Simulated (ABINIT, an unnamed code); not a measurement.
# Li2HN (R3m): G0W0 with ABINIT, start to end, part 2 of 3

Wanted: ground state, empty states, screening and self-energy for Li2HN (R3m).

ABINIT 10.8.3.22 (patched build); PBEsol and many-body steps on it, plane waves. Known limits of the many-body steps: not at the basis limit; coarse k mesh.

So far. Step 2 (Ground state): The gap is direct, at Γ.

## (3) Bands along the symmetry lines

Level of this step: DFT, PBEsol, plane waves, norm-conserving pseudopotentials (ABINIT).

Levels along a band path, at the cheap level, show where the edges lie and whether the meshes to come will hold them.

The input, run.abi:

```
acell 3*1.0 Angstrom
rprim 
  1.801550854310 1.040125870694 3.032341226900
  -1.801550854310 1.040125870694 3.032341226900
  0.000000000000 -2.080251741389 3.032341226900
ntypat 3
znucl 3 1 7
natom 4
typat 1 1 2 3
xred 
  0.282210000000 0.282210000000 0.282210000000
  0.747246000000 0.747246000000 0.747246000000
  0.088517000000 0.088517000000 0.088517000000
  0.975026000000 0.975026000000 0.975026000000
pp_dirpath "pseudos"
pseudos "Li.upf, H.upf, N.upf"
ecut 36
iscf -2
irdden 1
kptopt 0
nkpt 59
kpt 
  0.00000000 0.00000000 0.00000000
  -0.06250000 -0.06250000 -0.06250000
  -0.12500000 -0.12500000 -0.12500000
  -0.18750000 -0.18750000 -0.18750000
  -0.25000000 -0.25000000 -0.25000000
  -0.31250000 -0.31250000 -0.31250000
  -0.37500000 -0.37500000 -0.37500000
  -0.43750000 -0.43750000 -0.43750000
  -0.50000000 -0.50000000 -0.50000000
  -0.50000000 -0.46813804 -0.53186197
  -0.50000000 -0.43627607 -0.56372393
  -0.50000000 -0.40441410 -0.59558590
  -0.50000000 -0.37255214 -0.62744786
  -0.50000000 -0.34069017 -0.65930983
  -0.50000000 -0.30882821 -0.69117179
  -0.50000000 -0.27696624 -0.72303376
  -0.50000000 -0.24510428 -0.75489572
  -0.24510428 0.24510428 -0.50000000
  -0.21446624 0.21446624 -0.50000000
  -0.18382821 0.18382821 -0.50000000
  -0.15319018 0.15319018 -0.50000000
  -0.12255214 0.12255214 -0.50000000
  -0.09191410 0.09191410 -0.50000000
  -0.06127607 0.06127607 -0.50000000
  -0.03063804 0.03063804 -0.50000000
  0.00000000 0.00000000 -0.50000000
  0.00000000 0.00000000 -0.43750000
  0.00000000 0.00000000 -0.37500000
  0.00000000 0.00000000 -0.31250000
  0.00000000 0.00000000 -0.25000000
  0.00000000 0.00000000 -0.18750000
  0.00000000 0.00000000 -0.12500000
  0.00000000 0.00000000 -0.06250000
  0.00000000 0.00000000 0.00000000
  0.00000000 0.04656902 -0.04656902
  0.00000000 0.09313803 -0.09313803
  0.00000000 0.13970705 -0.13970705
  0.00000000 0.18627607 -0.18627607
  0.00000000 0.23284509 -0.23284509
  0.00000000 0.27941410 -0.27941410
  0.00000000 0.32598312 -0.32598312
  0.00000000 0.37255214 -0.37255214
  -0.37255214 0.00000000 -0.62744786
  -0.38848312 0.00000000 -0.61151688
  -0.40441410 0.00000000 -0.59558589
  -0.42034509 0.00000000 -0.57965491
  -0.43627607 0.00000000 -0.56372393
  -0.45220705 0.00000000 -0.54779295
  -0.46813804 0.00000000 -0.53186197
  -0.48406902 0.00000000 -0.51593098
  -0.50000000 0.00000000 -0.50000000
  -0.43750000 0.00000000 -0.43750000
  -0.37500000 0.00000000 -0.37500000
  -0.31250000 0.00000000 -0.31250000
  -0.25000000 0.00000000 -0.25000000
  -0.18750000 0.00000000 -0.18750000
  -0.12500000 0.00000000 -0.12500000
  -0.06250000 0.00000000 -0.06250000
  0.00000000 0.00000000 0.00000000
istwfk *1
nband 13
nbdbuf 2
tolwfr 1e-08
nstep 40
prtwf 0
prtvol 0
indata_prefix "in"
outdata_prefix "out"
tmpdata_prefix "tmp"
```

Command:

```
> abinit run.abi > log
```

Numbers of over 12 decimals in the logs are rounded to 6 here.

The log of the run:

```text
.Version 10.8.3.22 of ABINIT. v10.8.2 released Aug 2026.

 Symmetries : space group R3 m (#160); Bravais hR (rhombohedral)
[... echo of the input left out ...]
== DATASET  1 ==================================================================
-   mpi_nproc: 1, omp_nthreads: -1 (-1 if OMP is not activated)

--- !DatasetInfo
iteration_state: {dtset: 1, }
dimensions: {natom: 4, nkpt: 59, mband: 13, nsppol: 1, nspinor: 1, nspden: 1, mpw: 2397, }
cutoff_energies: {ecut:  36.0, pawecutdg:  -1.0, }
electrons: {nelect:   1.20000000E+01, charge:   0.00000000E+00, occopt:   1.00000000E+00, tsmear:   1.00000000E-02, }

 Real(R)+Recip(G) space primitive vectors, cartesian coordinates (Bohr,Bohr^-1):
 R(1)=  3.4044377  1.9655530  5.7302944  G(1)=  0.1468671  0.0847938  0.0581704
 R(2)= -3.4044377  1.9655530  5.7302944  G(2)= -0.1468671  0.0847938  0.0581704
 R(3)=  0.0000000 -3.9311061  5.7302944  G(3)=  0.0000000 -0.1695876  0.0581704
 Unit cell volume ucvol=  2.3006913E+02 bohr^3
 Angles (23,13,12)=  5.86694919E+01  5.86694919E+01  5.86694919E+01 degrees

 getcut: wavevector=  0.0000  0.0000  0.0000  ngfft=  40  40  40
         ecut(hartree)=     36.000   => boxcut(ratio)=   2.13203

--- Pseudopotential description ------------------------------------------------
- Li Generated using ONCVPSP code by D. R. Hamann
-  3.00000   3.00000  180301                  znucl, zion, pspdat
12 -116133 1 -1 1944                          pspcod,pspxc,lmax,lloc,mmax
     nproj     2     2
  pspatm : epsatm=    2.60875052
         --- l  ekb(1:nproj) -->
             0   -4.855856   -1.482423
             1   -2.171544   -0.427615
 pspatm: atomic psp has been read  and splines computed

- H Generated using ONCVPSP code by D. R. Hamann
-  1.00000   1.00000  180301                  znucl, zion, pspdat
12 -116133 1 -1 1180                          pspcod,pspxc,lmax,lloc,mmax
     nproj     2     1
  pspatm : epsatm=    0.35585368
         --- l  ekb(1:nproj) -->
             0   -1.674911   -0.523609
             1   -0.494138
 pspatm: atomic psp has been read  and splines computed

- N Generated using ONCVPSP code by D. R. Hamann
-  7.00000   5.00000  180301                  znucl, zion, pspdat
12 -116133 1 -1 1058                          pspcod,pspxc,lmax,lloc,mmax
     nproj     2     2
  pspatm : epsatm=    5.26508482
         --- l  ekb(1:nproj) -->
[...]
pspatm: atomic psp has been read  and splines computed

--------------------------------------------------------------------------------

================================================================================
 prteigrs : about to open file out_EIG
 Non-SCF case, kpt    1 (  0.00000  0.00000  0.00000), residuals and eigenvalues=
  2.21E-09  1.22E-09  6.17E-09  7.02E-09  2.55E-09  2.21E-09  7.52E-10  9.70E-09
  3.50E-09  5.39E-09  8.92E-09  9.73E-06  3.23E-06
[...]
5.2883E-01
[...]
Non-SCF case, kpt   58 ( -0.06250  0.00000 -0.06250), residuals and eigenvalues=
[...]
5.9093E-01
 Non-SCF case, kpt   59 (  0.00000  0.00000  0.00000), residuals and eigenvalues=
[...]
-1.5718E+00 -1.5532E+00 -4.6941E-01 -7.3021E-02  4.9400E-02  4.9400E-02
  1.3791E-01  2.9872E-01  3.5912E-01  3.5912E-01  5.2063E-01  5.8293E-01
  5.8293E-01

--- !ResultsGS
iteration_state: {dtset: 1, }
comment   : Summary of ground state results
lattice_vectors:
- [  3.4044377,   1.9655530,   5.7302944, ]
- [ -3.4044377,   1.9655530,   5.7302944, ]
- [  0.0000000,  -3.9311061,   5.7302944, ]
lattice_lengths: [   6.94909,    6.94909,    6.94909, ]
lattice_angles: [ 58.669,  58.669,  58.669, ] # degrees, (23, 13, 12)
lattice_volume:   2.3006913E+02
convergence: {deltae:  0.000E+00, res2:  0.000E+00, residm:  9.987E-09, diffor:  0.000E+00, }
etotal    :  -2.52857772E+01
entropy   :   0.00000000E+00
fermie    :   4.93996043E-02
cartesian_stress_tensor: null
pressure_GPa: null
xred      :
- [  2.8221E-01,   2.8221E-01,   2.8221E-01, Li]
- [  7.4725E-01,   7.4725E-01,   7.4725E-01, Li]
- [  8.8517E-02,   8.8517E-02,   8.8517E-02,  H]
- [  9.7503E-01,   9.7503E-01,   9.7503E-01,  N]
cartesian_forces: null
force_length_stats: {min: null, max: null, mean: null, }

 Integrated electronic density in atomic spheres:
 ------------------------------------------------
 Atom  Sphere_radius  Integrated_density
[...]
================================================================================

 ----iterations are completed or convergence reached----

 Mean square residual over all n,k,spin=   40.678E-10; max=  99.874E-10
 reduced coordinates (array xred) for    4 atoms
[...]
0.088517000000      0.088517000000      0.088517000000
       0.975026000000      0.975026000000      0.975026000000

 cartesian coordinates (angstrom) at end:
    1      0.000000    -2.8e-13     2.567271
    2     -0.000000    -7.5e-13     6.797715
    3      0.000000    -9e-14     0.805241
    4     -0.000000    -9.7e-13     8.869835
 length scales=  1.889726125908  1.889726125908  1.889726125908 bohr
              =  1.000000000000  1.000000000000  1.000000000000 angstroms
 prteigrs : about to open file out_EIG
 Eigenvalues (hartree) for nkpt=  59  k points:
 kpt#   1, nband= 13, wtk=  1.00000, kpt=  0.0000  0.0000  0.0000 (reduced coord)
[...]
kpt#   2, nband= 13, wtk=  1.00000, kpt= -0.0625 -0.0625 -0.0625 (reduced coord)
[...]
kpt#   3, nband= 13, wtk=  1.00000, kpt= -0.1250 -0.1250 -0.1250 (reduced coord)
[...]
kpt#  58, nband= 13, wtk=  1.00000, kpt= -0.0625  0.0000 -0.0625 (reduced coord)
  -1.57182   -1.55321   -0.46887   -0.07562    0.04474    0.04694    0.14428    0.29946
   0.36175    0.36275    0.50239    0.55894    0.59093
 kpt#  59, nband= 13, wtk=  1.00000, kpt=  0.0000  0.0000  0.0000 (reduced coord)
  -1.57185   -1.55320   -0.46941   -0.07302    0.04940    0.04940    0.13791    0.29872
   0.35912    0.35912    0.52063    0.58293    0.58293

== END DATASET(S) ==============================================================
================================================================================

 -outvars: echo values of variables after computation  --------
            nband          13
             nkpt          59
          spgroup         160
 [... the other variables as echoed above ...]

 Calculation completed.
```

Numbers from this step:

```yaml
gap: 2.408 eV
k_of_the_valence_top: 0, 0, 0
k_of_the_conduction_bottom: 0, 0, 0
least_direct_gap: 2.408 eV
```

The gap is 2.408 eV, as in the run before at this level.

The electronic bands at the labelled points (eV, zero at the top of the highest filled band; v1 is the highest filled band, c1 the lowest empty one):

| point | v4 | v3 | v2 | v1 | c1 | c2 | c3 | c4 |
| --- | --- | --- | --- | --- | --- | --- | --- | --- |
| Γ | -14.12 | -3.33 | 0.00 | 0.00 | 2.41 | 6.78 | 8.43 | 8.43 |
| halfway | -13.92 | -4.77 | -0.23 | -0.23 | 3.91 | 7.25 | 8.80 | 8.80 |
| T | -13.68 | -5.90 | -0.43 | -0.43 | 5.62 | 7.23 | 8.48 | 8.48 |
| halfway | -13.68 | -5.57 | -1.08 | -0.86 | 4.99 | 7.53 | 8.76 | 9.53 |
| H2 | -13.70 | -4.77 | -1.92 | -1.48 | 4.54 | 6.78 | 9.43 | 10.14 |
| jump to H0 | -13.70 | -4.77 | -1.92 | -1.48 | 4.54 | 6.78 | 9.43 | 10.14 |
| halfway | -13.78 | -4.24 | -2.33 | -1.07 | 4.82 | 6.08 | 9.33 | 9.97 |
| L | -13.83 | -4.23 | -2.23 | -0.53 | 4.68 | 6.94 | 8.20 | 8.45 |
| halfway | -13.98 | -3.73 | -1.42 | -0.28 | 3.66 | 6.96 | 8.65 | 8.85 |
| Γ | -14.12 | -3.33 | 0.00 | 0.00 | 2.41 | 6.78 | 8.43 | 8.43 |
| halfway | -13.94 | -3.69 | -1.83 | -0.65 | 4.17 | 6.44 | 8.68 | 9.64 |
| S0 | -13.73 | -4.49 | -2.15 | -1.35 | 3.88 | 7.26 | 9.85 | 10.29 |
| jump to S2 | -13.73 | -4.49 | -2.15 | -1.35 | 3.88 | 7.26 | 9.85 | 10.29 |
| halfway | -13.71 | -4.67 | -1.78 | -1.44 | 3.12 | 7.70 | 9.98 | 10.41 |
| F | -13.71 | -4.73 | -1.61 | -1.43 | 2.77 | 7.70 | 10.20 | 10.58 |
| halfway | -13.92 | -4.13 | -1.05 | -0.79 | 3.56 | 7.05 | 9.06 | 9.40 |
| Γ | -14.12 | -3.33 | 0.00 | 0.00 | 2.41 | 6.78 | 8.43 | 8.43 |

The electronic bands as a text plot (rows in eV, shown from -8.0 to 8.4 only; labels by their first letter):

```
    8.1 |                      ++++
    7.4 |   ++++++++++++                           ++++++++++
    6.7 |+++            ++    +++++++++++++++++  ++          ++++
    6.0 |                 ++++                 ++
    5.3 |      +++++++
    4.6 |     +       +++++++++++++            ++++
    4.0 |    +                     ++        ++    +
    3.3 |   +                        +     ++       ++   ++++++
    2.6 |+++                          +++++           +++      ++
    1.9 |
    1.2 |
    0.5 |
   -0.1 |**********               ***********                 ***
   -0.8 |         *****     ******   **    * ****         ****
   -1.5 |             ******       **       ***  **********
   -2.2 |               ***********            ******
   -2.9 |
   -3.6 |***                        ************             ****
   -4.2 |   *            ***********            ****     ****
   -4.9 |    **        **                           *****
   -5.6 |      ********
   -6.3 |
   -7.0 |
   -7.7 |
         Γ       T     H|H     L        Γ         S|S F         Γ
```

## (4) Empty states on the mesh, 4×4×4 mesh, 91 bands

The sums over transitions need many empty states on a uniform mesh; this step solves for them.

The input, run.abi:

```
acell 3*1.0 Angstrom
rprim 
  1.801550854310 1.040125870694 3.032341226900
  -1.801550854310 1.040125870694 3.032341226900
  0.000000000000 -2.080251741389 3.032341226900
ntypat 3
znucl 3 1 7
natom 4
typat 1 1 2 3
xred 
  0.282210000000 0.282210000000 0.282210000000
  0.747246000000 0.747246000000 0.747246000000
  0.088517000000 0.088517000000 0.088517000000
  0.975026000000 0.975026000000 0.975026000000
pp_dirpath "pseudos"
pseudos "Li.upf, H.upf, N.upf"
ecut 36
ngkpt 4 4 4
nshiftk 1
shiftk 0 0 0
kptopt 1
chksymbreak 0
iscf -2
irdden 1
istwfk *1
nband 91
nbdbuf 8
tolwfr 1e-09
nstep 60
prtvol 0
indata_prefix "in"
outdata_prefix "out"
tmpdata_prefix "tmp"
```

Command:

```
> abinit run.abi > log
```

The log of the run:

```text
.Version 10.8.3.22 of ABINIT. v10.8.2 released Aug 2026.

 Symmetries : space group R3 m (#160); Bravais hR (rhombohedral)
[... echo of the input left out ...]
== DATASET  1 ==================================================================
-   mpi_nproc: 1, omp_nthreads: -1 (-1 if OMP is not activated)

--- !DatasetInfo
iteration_state: {dtset: 1, }
dimensions: {natom: 4, nkpt: 13, mband: 91, nsppol: 1, nspinor: 1, nspden: 1, mpw: 2393, }
cutoff_energies: {ecut:  36.0, pawecutdg:  -1.0, }
electrons: {nelect:   1.20000000E+01, charge:   0.00000000E+00, occopt:   1.00000000E+00, tsmear:   1.00000000E-02, }

 Real(R)+Recip(G) space primitive vectors, cartesian coordinates (Bohr,Bohr^-1):
 R(1)=  3.4044377  1.9655530  5.7302944  G(1)=  0.1468671  0.0847938  0.0581704
 R(2)= -3.4044377  1.9655530  5.7302944  G(2)= -0.1468671  0.0847938  0.0581704
 R(3)=  0.0000000 -3.9311061  5.7302944  G(3)=  0.0000000 -0.1695876  0.0581704
 Unit cell volume ucvol=  2.3006913E+02 bohr^3
 Angles (23,13,12)=  5.86694919E+01  5.86694919E+01  5.86694919E+01 degrees

 getcut: wavevector=  0.0000  0.0000  0.0000  ngfft=  40  40  40
         ecut(hartree)=     36.000   => boxcut(ratio)=   2.13203

--- Pseudopotential description ------------------------------------------------
- Li Generated using ONCVPSP code by D. R. Hamann
-  3.00000   3.00000  180301                  znucl, zion, pspdat
12 -116133 1 -1 1944                          pspcod,pspxc,lmax,lloc,mmax
     nproj     2     2
  pspatm : epsatm=    2.60875052
         --- l  ekb(1:nproj) -->
             0   -4.855856   -1.482423
             1   -2.171544   -0.427615
 pspatm: atomic psp has been read  and splines computed

- H Generated using ONCVPSP code by D. R. Hamann
-  1.00000   1.00000  180301                  znucl, zion, pspdat
12 -116133 1 -1 1180                          pspcod,pspxc,lmax,lloc,mmax
     nproj     2     1
  pspatm : epsatm=    0.35585368
         --- l  ekb(1:nproj) -->
             0   -1.674911   -0.523609
             1   -0.494138
 pspatm: atomic psp has been read  and splines computed

- N Generated using ONCVPSP code by D. R. Hamann
-  7.00000   5.00000  180301                  znucl, zion, pspdat
12 -116133 1 -1 1058                          pspcod,pspxc,lmax,lloc,mmax
     nproj     2     2
  pspatm : epsatm=    5.26508482
         --- l  ekb(1:nproj) -->
[...]
pspatm: atomic psp has been read  and splines computed

--------------------------------------------------------------------------------

================================================================================
 prteigrs : about to open file out_EIG
 Non-SCF case, kpt    1 (  0.00000  0.00000  0.00000), residuals and eigenvalues=
  8.81E-11  7.35E-11  7.82E-10  1.57E-10  1.10E-10  4.75E-11  8.60E-10  1.95E-11
  3.28E-11  5.22E-11  2.64E-11  1.62E-11  3.48E-11  2.18E-11  2.84E-11  7.44E-11
  6.55E-10  4.91E-10  9.53E-10  9.53E-11  9.20E-11  5.11E-11  5.98E-10  5.52E-11
[...]
-1.5718E+00 -1.5532E+00 -4.6941E-01 -7.3021E-02  4.9400E-02  4.9400E-02
  1.3791E-01  2.9872E-01  3.5912E-01  3.5912E-01  5.2063E-01  5.8293E-01
  5.8293E-01  6.0025E-01  6.0025E-01  7.2779E-01  8.6037E-01  8.8420E-01
[...]
3.5682E+00  3.6029E+00  3.6029E+00  3.6182E+00  3.6182E+00  3.6668E+00
  3.6807E+00  3.6807E+00  3.7299E+00  3.7299E+00  3.7337E+00  3.7515E+00
  3.7785E+00
 prteigrs : prtvol=0 or 1, do not print more k-points.

--- !ResultsGS
iteration_state: {dtset: 1, }
comment   : Summary of ground state results
lattice_vectors:
- [  3.4044377,   1.9655530,   5.7302944, ]
- [ -3.4044377,   1.9655530,   5.7302944, ]
- [  0.0000000,  -3.9311061,   5.7302944, ]
lattice_lengths: [   6.94909,    6.94909,    6.94909, ]
lattice_angles: [ 58.669,  58.669,  58.669, ] # degrees, (23, 13, 12)
lattice_volume:   2.3006913E+02
convergence: {deltae:  0.000E+00, res2:  0.000E+00, residm:  9.894E-10, diffor:  0.000E+00, }
etotal    :  -2.52857772E+01
entropy   :   0.00000000E+00
fermie    :   4.93996043E-02
cartesian_stress_tensor: null
pressure_GPa: null
xred      :
- [  2.8221E-01,   2.8221E-01,   2.8221E-01, Li]
- [  7.4725E-01,   7.4725E-01,   7.4725E-01, Li]
- [  8.8517E-02,   8.8517E-02,   8.8517E-02,  H]
- [  9.7503E-01,   9.7503E-01,   9.7503E-01,  N]
cartesian_forces: null
force_length_stats: {min: null, max: null, mean: null, }

 Integrated electronic density in atomic spheres:
 ------------------------------------------------
 Atom  Sphere_radius  Integrated_density
[...]
================================================================================

 ----iterations are completed or convergence reached----

 Mean square residual over all n,k,spin=   29.055E-11; max=  98.935E-11
 reduced coordinates (array xred) for    4 atoms
[...]
0.975026000000      0.975026000000      0.975026000000

 cartesian coordinates (angstrom) at end:
    1      0.000000    -2.8e-13     2.567271
    2     -0.000000    -7.5e-13     6.797715
    3      0.000000    -9e-14     0.805241
    4     -0.000000    -9.7e-13     8.869835
 length scales=  1.889726125908  1.889726125908  1.889726125908 bohr
              =  1.000000000000  1.000000000000  1.000000000000 angstroms
 prteigrs : about to open file out_EIG
 Eigenvalues (hartree) for nkpt=  13  k points:
 kpt#   1, nband= 91, wtk=  0.01563, kpt=  0.0000  0.0000  0.0000 (reduced coord)
[...]
3.38784    3.46328    3.47474    3.47474    3.55878    3.55878    3.56822    3.60286
   3.60286    3.61822    3.61822    3.66678    3.68075    3.68075    3.72990    3.72993
   3.73372    3.75151    3.77851
 prteigrs : prtvol=0 or 1, do not print more k-points.

== END DATASET(S) ==============================================================
================================================================================

 -outvars: echo values of variables after computation  --------
            nband          91
             nkpt          13
          spgroup         160
 [... the other variables as echoed above ...]

 Calculation completed.
```

This step gave:

```
gap                                                           : 2.408 eV
k of the valence top                                          : 0, 0, 0
k of the conduction bottom                                    : 0, 0, 0
least direct gap                                              : 2.408 eV
k points computed                                             : 13
lowest point of the top converged band, above the valence top : 89.4855 eV
```

On this mesh the gap is 2.408 eV.

(Continued in part 3 of 3.)

[Paths, hosts, dates, memory and timing lines, banners, echoed tables and standing remarks are left out of the program output.]

[Logs are printed without paths, hosts, clocks, repeated set-up lines and the standing remarks that a program may print on its own settings, such as how far it seeks lower states.]

[Runs of the session that timed out or met a known fault of the program may be left out.]

[Hosts, paths, dates, database ids (printed as entryN), source tags and the programs' standing remarks are cut or masked in the printed files.]

[G0W0 gaps are taken among the corrected bands and points alone; a level outside them can change the order at an edge.]

[Where the unnamed code stands beside ABINIT at settings called matched, ABINIT's density can come from a denser mesh and the files from another edition; pairs whose starting gaps differed by over 0.03 eV were left out, so agreement reads better than it is.]
